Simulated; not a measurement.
# Na_Si (+1) in a 54-atom cell of SiC (F-43m), part 2 of 2

One charge state (+1) of a substitutional impurity in SiC (F-43m), run in a cell of 54 host atoms with 1 Si taken out and 1 Na put in.

Plane-wave PAW DFT, r2SCAN; relaxation and single points of a defect supercell at fixed charge in a uniform background.

So far: Set-up; Relaxation, r2SCAN.

## (3) Single point

Level of this step: plane-wave PAW DFT, r2SCAN; single point of a charged defect supercell on the structure relaxed with r2SCAN; PAW set soft_1.

This run also reports how far each state near the gap is spread.

Contents of qp1.point/input.yaml:

```yaml
crystal:
  checkpoint: "../qp1.relax.run"
  host: checkpoint
total_charge: 1
basis:
  ecutwfc: 500
  xc_grid: 2
hamiltonian:
  xc: r2scan
  pseudopotentials: { kind: paw, paw: { folder: soft_1 } }
kpoints:
  mp_grid: { grid: [2, 2, 2], shift: [0.5, 0.5, 0.5] }
scf:
  occupations: { method: fermi_dirac, width: 0.01 }
  max_iter: 80
output:
  forces: true
  eigenvalues: true
  charged_corrections:
    epsilon: 7.06
    static_epsilon: 10.43
    defect_position: [0.333333, 0.666667, 0.666667]
  eigenstates: { localisation: true }
  populations: true
checkpoint:
  read: "../qp1.relax.run"
  write: "../qp1.point.run"
  compress: false
  write_wavefunctions: false
  write_every: 100000
```

Command:

```
$ dft run input.yaml --threads 4 --pin off --max-ram 7536MiB --backend cpu --events-out ev --progress --plain --runs-dir out
```

Numbers of over 12 decimals in the logs are rounded to 6 here.

Log:

```text
[...]
crystal.checkpoint: the structure is that of <dir>, a `relax` run, at its step 6: its result, under r2scan at a charge of 1 e; 54 atoms read, 0 with a starting moment; crystal.structure_sha256 for this input is
[...]
Crystal: 54 atoms, lattice volume = 558.142 Å³
Basis set: ecut = 500 eV, 14163 PW (Γ), exchange–correlation on 144×144×144 points (8 copies of the dense FFT grid, shifted against one another)
Bands: 164, of which v1, the nominal top of the filled ones, is band 110 counted from 1 (109 counted from 0)
Symmetry: 1 space group operations
[...]
k-points: 4 of 8 (time reversal used)
[...]
Stability of the state it starts from, as read at its close in the unpolarized treatment: not read negative (Ritz values of 1 − χ₀K, real part plus size of imaginary part, from 1.1 to 1.3, by its mixing steps under no symmetry)
[...]
SCF iter   2: F=-24918.010293 eV  HF=-24918.010293 eV  |F-HF|=1.34e-9  |Δ(HF+E_count)|=  4.66e-10  Δρ=5.50e-7  dr2=2.83e-9  dr2_τ=2.84e-10  ethr=2.97e-12  ⟨swp⟩=3.0  Hψ=1451  notcnv=0
SCF 1 converged in 2 iterations: F = -24918.010293 eV  dr2 = 2.83e-9
[...]
SCF converged after 2 iterations
Free energy (F): -24918.010293 eV
[...]
Internal energy: -24918.010291 eV  (E = F + TS)
E sigma→0 (E₀):  -24918.010292 eV
Entropy (-TS):   -0.000002 eV (-0.000 meV/atom)
Fermi energy:    9.879797 eV
[...]
--- Forces (eV/Å), atoms counted from 1 ---
  atom   1  Si    -0.00247427     0.00049674     0.00005104
  atom   2  C     -0.00037296     0.00116577     0.00114640
  [... 2 atoms left out ...]
  atom   5  Si    -0.00292675     0.00249508     0.00666328
  [... 11 atoms left out ...]
  atom  17  Si     0.00240052    -0.00544102    -0.00170101
  atom  18  C      0.00132760    -0.00127641     0.00521717
  [... 2 atoms left out ...]
  atom  21  Si    -0.00149032     0.00584080    -0.00191150
  [... 1 atom left out ...]
  atom  23  Si    -0.00813936    -0.00677954    -0.00245300
  [... 6 atoms left out ...]
  atom  30  C     -0.00106657    -0.00138628     0.00142945
  [... 2 atoms left out ...]
  atom  33  Si    -0.00353741    -0.00207857     0.00164802
  atom  34  C      0.00489940    -0.00241253     0.00464120
  atom  35  Na    -0.00364585     0.00139940    -0.00849001
  atom  36  C      0.00342836    -0.00156187     0.00756375
  [... 18 atoms left out ...]
  max |Σ_I F_I| component: 1.22e-2 eV/Å
--- Charged-cell corrections in eV (Makov–Payne, q = +1.000 e, ε = 7.060 of the electrons, 10.430 with the ions) ---
[...]
E_corr1          = +0.357746  (monopole, q²α_M/2εL)
  F Makov-Payne    = n/a  (the rows are of the electrons' constant alone; dft place-levels tells what screens the charge)
[...]
--- Band table (eV) ---
[...]
[... further k-points left out ...]
--- Löwdin populations: 54 sites ---
  site symbol       q [e]
     0     Si      2.9306
     1      C      4.9594
  [... 2 atoms left out ...]
     4     Si      2.9407
  [... 11 atoms left out ...]
    16     Si      2.9377
    17      C      4.8610
  [... 2 atoms left out ...]
    20     Si      2.9408
  [... 1 atom left out ...]
    22     Si      2.9385
  [... 6 atoms left out ...]
    29      C      4.8621
  [... 2 atoms left out ...]
    32     Si      2.9378
    33      C      4.8606
    34     Na      8.2849
    35      C      4.8693
  [... 18 atoms left out ...]
  spilling = 0.009752 (of n_electrons = 220.000000)
```

The job ended after 18 s (4 threads of Arm Neoverse V2, shared host; peak memory 2.4 GiB).

From eigenstates.tsv, first k-point; energies on the run's zero. The participation number counts the atoms that a state is spread over, of 54; bands count from 0.

```tsv
spin	band	energy (eV)	occupation	participation	largest share on	share
both	104	8.389	2.00	34.4	C20	0.05
both	105	8.508	2.00	35.9	C16	0.05
both	106	8.509	2.00	35.8	C12	0.05
both	107	8.948	2.00	34.0	C10	0.05
both	108	8.949	2.00	34.0	C10	0.05
both	109	9.770	2.00	5.4	C36	0.40
both	110	10.107	0.00	6.5	C30	0.34
both	111	10.110	0.00	6.5	C34	0.30
both	112	12.194	0.00	49.3	Si9	0.03
both	113	12.261	0.00	48.4	Si9	0.03
both	114	12.261	0.00	48.4	Si9	0.03
```

Under r2SCAN at the first k-point of a 2×2×2 shifted mesh, the highest filled state is spread over 5 of 54 atoms, and the lowest empty one, 0.34 eV above it, is spread over 6 of 54 atoms.

Valence electrons by atom (Löwdin), nearest atoms first, with the excess over far atoms of the same element, which can also hold differences between inequivalent host sites (the log counts sites from 0):

```tsv
atom	distance from the centre (Å)	electrons	excess
Na35	0.02	8.285	-
C34	2.20	4.861	-0.078
C18	2.20	4.861	-0.078
C30	2.21	4.862	-0.077
C36	2.22	4.869	-0.070
Si21	3.09	2.941	0.012
Si5	3.09	2.941	0.012
Si33	3.10	2.938	0.009
```

From the caveats of place-levels on the r2SCAN run of this state at a 2×2×2 shifted mesh, each cut to its opening words:

- charge +1: it parts from the run at its places by a charge that spreads by about 1.7 Å along one vector (1.3 Å or more is wide), by its potential at epsilon 7.06, taken [...]
- charge +1: its alignment with the host at atomic sites is doubtful: the mean over the far sites moves by -0.1696 eV from their farther parts to their nearer, more than [...]

## (4) Results

```json
{
 "charge": "+1",
 "total moment": "none, the run has no spin polarisation",
 "energy over the lowest state of this charge, uncorrected": "0.13 eV",
 "energy gained in the first finished relaxation of this state as set up": "5.26 eV, from the randomly displaced start",
 "largest displacement from the ideal sites": "0.33 Å",
 "neighbours of Na35": "C 2.20, C 2.21, C 2.21, C 2.21, Si 3.09, Si 3.09, Si 3.09, Si 3.10, Si 3.10, Si 3.10, Si 3.10, Si 3.10, Si 3.10, Si 3.11 Å",
 "correction by place-levels, image charge and alignment (r2SCAN)": "-0.01 eV",
 "move of Na35 off its site": "0.02 Å",
 "highest filled state at the first k-point": "spread over 5 of 54 atoms",
 "lowest empty state at the first k-point": "0.34 eV above it, spread over 6 of 54 atoms"
}
```

In words: At charge +1 the cell relaxes by 5.26 eV from its start (a figure that depends in part on that start) in its first finished relaxation; after the last one (r2SCAN) atoms stand up to 0.33 Å from the ideal sites; at the first k-point the highest filled state is spread over 5 of 54 atoms and the lowest empty one lies 0.34 eV above it. place-levels (r2SCAN) holds charge +1 at 2 μB (lowest) and 0 μB (0.07 eV over the lowest), and puts (+1/0) at 0.32 eV above the valence top, with a gap of 1.71 eV. Another run of this charge, with another spin or start, lies 0.13 eV lower under r2SCAN at a 2×2×2 shifted mesh, a margin that sampling or further relaxation can turn. The energy fell by 5.264 eV from the randomly displaced start; against the sites as typed, C36 ends farthest off, by 0.33 Å, once the mean shift is taken out. Keep in mind: r2SCAN makes the gap too small and tends to spread out bound carriers.

[Logs are printed without paths, hosts, clocks, repeated set-up lines and the standing remarks that a program may print on its own settings, such as how far it seeks lower states.]

[Hosts, paths, dates, database ids (printed as entryN), source tags and the programs' standing remarks are cut or masked in the printed files.]

[A defect's name tells the site on which it was built; relaxed atoms can leave that site.]

[For some hosts the program warned that the k-mesh of the response run may be too coarse for force constants and the static dielectric constant; such warnings are not shown here.]
